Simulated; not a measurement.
## Preparing Al2O3 (R-3c) as a host crystal

Aim: the runs on the perfect crystal Al2O3 (R-3c) that a defect calculation needs first.

Main program and level: unnamed code; plane-wave PAW DFT, r2SCAN; relaxation of the host's cell and atoms, in the first sound run; inputs show where later runs differ.

This is a report of a sequence of runs, with most program output left out.

### 1. The structure

It takes space group R-3c (No. 167, trigonal). The conventional cell has a = 4.805 Å, b = 4.805 Å, c = 13.116 Å, α = 90.00°, β = 90.00°, γ = 120.00°. Nearest to Al lie 6 O at 1.87 to 1.99 Å. Nearest to O lie 4 Al at 1.87 to 1.99 Å. Farther neighbours and most contacts between anions are not listed.

### 2. Host cell relaxation

Cell and atoms are relaxed together, until forces and stress fall under their thresholds.

File cell/input.yaml:

```yaml
crystal:
  lattice:
    - [2.4025136, 1.3870919, 4.3720844]
    - [-2.4025136, 1.3870919, 4.3720844]
    - [0.0, -2.7741838, 4.3720844]
  atoms:
    - { symbol: Al, position: [0.647904, 0.647904, 0.647904] }
    - { symbol: Al, position: [0.852096, 0.852096, 0.852096] }
    - { symbol: Al, position: [0.147904, 0.147904, 0.147904] }
    - { symbol: Al, position: [0.352096, 0.352096, 0.352096] }
    - { symbol: O, position: [0.4438545, 0.0561455, 0.75] }
    - { symbol: O, position: [0.9438545, 0.25, 0.5561455] }
    - { symbol: O, position: [0.0561455, 0.75, 0.4438545] }
    - { symbol: O, position: [0.75, 0.4438545, 0.0561455] }
    - { symbol: O, position: [0.25, 0.5561455, 0.9438545] }
    - { symbol: O, position: [0.5561455, 0.9438545, 0.25] }
basis:
  ecutwfc: 500
  xc_grid: 2
hamiltonian:
  xc: r2scan
kpoints:
  mp_grid: { grid: [7, 7, 7] }
scf:
  occupations: { method: fixed }
  max_iter: 100
relax:
  f_tol: 0.005
  max_steps: 60
  cell: {}
output:
  forces: true
  stress: true
checkpoint:
  write: "../cell.run"
  compress: false
  write_wavefunctions: false
  write_every: 100000
```

Run with:

```
> dft run input.yaml --threads 4 --pin off --max-ram 7536MiB --backend cpu --events-out ev --progress --plain --runs-dir out
```

The job ended after 13 s (4 threads of AMD EPYC 7R13 (Zen 3), shared host; peak memory 0.6 GiB; 49 s of CPU time).

Step by step:

| step | energy less that of the first step (eV) | largest force component (eV/Å) | pressure (GPa) | volume (Å³) |
| --- | --- | --- | --- | --- |
| 1 | 0.0000 | 0.0195 | -6.93 | 87.42 |
| 2 | -0.0385 | 0.0336 | -3.88 | 86.29 |
| 3 | -0.0559 | 0.0270 | 0.18 | 84.89 |
| 4 | -0.0559 | 0.0134 | 0.00 | 84.95 |
| 5 | -0.0559 | 0.0084 | 0.00 | 84.95 |
| 6 | -0.0560 | 0.0000 | 0.00 | 84.95 |
| 7* | -0.0546 | 0.0001 | 0.02 | 84.95 |

Relaxation steps marked * repeat the geometry before them on a plane-wave basis chosen anew for their cell, so energy and pressure can jump there.

Forces are held to the 12 operations that the run works with; a distortion that breaks them can't arise in this run.

| conventional cell, symmetrised | before | after | change |
| --- | --- | --- | --- |
| a (Å) | 4.805 | 4.759 | -1.0 % |
| b (Å) | 4.805 | 4.759 | -1.0 % |
| c (Å) | 13.116 | 12.995 | -0.9 % |
| volume (Å³/atom) | 8.74 | 8.49 | -2.8 % |

This step gave:

```yaml
pressure: 0.02408 GPa
```

The relaxation ends with a largest force component of 7.2e-5 eV/Å and a pressure of 0.02 GPa.

### 3. Primitive cell on a dense mesh

A dense mesh gives the host's converged energy, against which the supercell's sampling is tested.

This step: plane-wave PAW DFT, r2SCAN; single point of the host's primitive cell on a dense mesh.

File dense/input.yaml:

```yaml
crystal:
  lattice:
    - [2.3793666215, 1.3737279595, 4.3315957035]
    - [-2.3793666215, 1.3737279595, 4.3315957035]
    - [0.0, -2.7474559189, 4.3315957035]
  atoms:
    - { symbol: Al, position: [0.6480887976, 0.6480887976, 0.6480887976] }
    - { symbol: Al, position: [0.8519112024, 0.8519112024, 0.8519112024] }
    - { symbol: Al, position: [0.1480887976, 0.1480887976, 0.1480887976] }
    - { symbol: Al, position: [0.3519112024, 0.3519112024, 0.3519112024] }
    - { symbol: O, position: [0.4436339163, 0.0563660837, 0.75] }
    - { symbol: O, position: [0.9436339163, 0.25, 0.5563660837] }
    - { symbol: O, position: [0.0563660837, 0.75, 0.4436339163] }
    - { symbol: O, position: [0.75, 0.4436339163, 0.0563660837] }
    - { symbol: O, position: [0.25, 0.5563660837, 0.9436339163] }
    - { symbol: O, position: [0.5563660837, 0.9436339163, 0.25] }
basis:
  ecutwfc: 500
  xc_grid: 2
hamiltonian:
  xc: r2scan
kpoints:
  mp_grid: { grid: [7, 7, 7] }
scf:
  occupations: { method: fermi_dirac, width: 0.01 }
  max_iter: 80
```

Elapsed: 2.5 s, on 4 threads; peak memory 0.57 GiB; 9 s of CPU time.

### 4. Self-consistent run

This step: plane-wave PAW DFT, r2SCAN; single point of the defect-free supercell, a test of its k-points.

System of this step: Al2O3 (R-3c). The cell holds 80 atoms: 32 Al and 48 O. Its edges and angles: a = 10.259 Å, b = 10.259 Å, c = 10.259 Å, α = 55.3°, β = 55.3°, γ = 55.3°.

File pristine.sampling/input.yaml:

```yaml
crystal:
  lattice:
    - [4.7587332431, 2.7474559189, 8.663191407]
    - [-4.7587332431, 2.7474559189, 8.663191407]
    - [0.0, -5.4949118378, 8.663191407]
  atoms:
    - { symbol: Al, position: [0.3240443988, 0.3240443988, 0.3240443988] }
    - { symbol: Al, position: [0.4259556012, 0.4259556012, 0.4259556012] }
    - { symbol: Al, position: [0.0740443988, 0.0740443988, 0.0740443988] }
    - { symbol: Al, position: [0.1759556012, 0.1759556012, 0.1759556012] }
    - { symbol: O, position: [0.2218169582, 0.0281830418, 0.375] }
    - { symbol: O, position: [0.4718169582, 0.125, 0.2781830418] }
    - { symbol: O, position: [0.0281830418, 0.375, 0.2218169582] }
    - { symbol: O, position: [0.375, 0.2218169582, 0.0281830418] }
[... 68 atom lines left out ...]
    - { symbol: O, position: [0.5281830418, 0.875, 0.7218169582] }
    - { symbol: O, position: [0.875, 0.7218169582, 0.5281830418] }
    - { symbol: O, position: [0.625, 0.7781830418, 0.9718169582] }
    - { symbol: O, position: [0.7781830418, 0.9718169582, 0.625] }
basis:
  ecutwfc: 500
  xc_grid: 2
hamiltonian:
  xc: r2scan
kpoints:
  mp_grid: { grid: [1, 1, 1] }
scf:
  occupations: { method: fermi_dirac, width: 0.01 }
  max_iter: 80
```

Elapsed: 4.7 s, on 4 threads; peak memory 1.2 GiB.

This step gave:

- energy over dense mesh: 0.004787 eV/atom

### 5. Defect free supercell relaxed from its symmetric sites

This cell, the one that will hold the defects, is built from the relaxed host. Its coarser k-points can move the atoms a little, so it is relaxed from the symmetric sites, as the reference for the test of stability.

This step: plane-wave PAW DFT, r2SCAN; relaxation of the defect-free supercell from its symmetric sites.

pristine.symmetric/input.yaml, as its differences from pristine.sampling/input.yaml of step 4:

```diff
@@ -96 +96,12 @@
   max_iter: 80
+output:
+  forces: true
+relax:
+  f_tol: 0.01
+  max_steps: 60
+  escape_saddle: false
+checkpoint:
+  write: "../pristine.symmetric.run"
+  compress: false
+  write_wavefunctions: false
+  write_every: 100000
```

Wall time 12 s (4 threads); peak memory 1.2 GiB; 44 s of CPU time.

No atom moved by 0.005 Å in the relaxation.

### 6. Defect free supercell relaxed from displaced atoms

This step: plane-wave PAW DFT, r2SCAN; relaxation of the defect-free supercell from random displacements, a test of the host's stability.

pristine.rattled/input.yaml, as its differences from pristine.symmetric/input.yaml of step 5:

```diff
@@ -100,6 +100,6 @@
   f_tol: 0.01
-  max_steps: 60
-  escape_saddle: false
+  max_steps: 120
+  random_displacement: { amplitude: 0.08, seed: 57 }
 checkpoint:
-  write: "../pristine.symmetric.run"
+  write: "../pristine.rattled.run"
   compress: false
```

Run time: 26 s. Hardware: 4 threads; peak memory 1.2 GiB.

Step by step:

| step | energy less that of the first step (eV) | largest force component (eV/Å) |
| --- | --- | --- |
| 1 | 0.0000 | 2.9266 |
| 2 | -3.1355 | 1.6940 |
| 3 | -4.9317 | 0.0308 |
| 4 | -4.9317 | 0.0311 |
| 5 | -4.9327 | 0.0008 |

The relaxation ends 62 meV an atom lower than the displaced start, with a largest force component of 8.0e-4 eV/Å.

### 7. Results

| Quantity | Value |
| --- | --- |
| primitive cell vectors, lengths | 5.129, 5.129, 5.129 Å |
| supercell relaxed in its symmetry less the displaced and relaxed one | 0.000 eV |
| energy an atom at the zone centre alone less that on the dense mesh | 0.005 eV |

**Reading.** Step 2: The cell shrank by 2.8 % in volume. Step 6: The energy fell by 4.933 eV from the randomly displaced start; the atoms end within 0.005 Å of the sites as typed, once the mean shift is taken out. The displaced cell ends within 0.01 eV of the symmetric one relaxed in its symmetry, so no lower structure shows in this supercell. All at zero temperature.

[Logs are printed without paths, hosts, clocks, repeated set-up lines and the standing remarks that a program may print on its own settings, such as how far it seeks lower states.]

[Hosts, paths, dates, database ids (printed as entryN), source tags and the programs' standing remarks are cut or masked in the printed files.]

[Runs of the host that timed out are not shown.]

[For some hosts the program warned that the k-mesh of the response run may be too coarse for force constants and the static dielectric constant; such warnings are not always shown.]
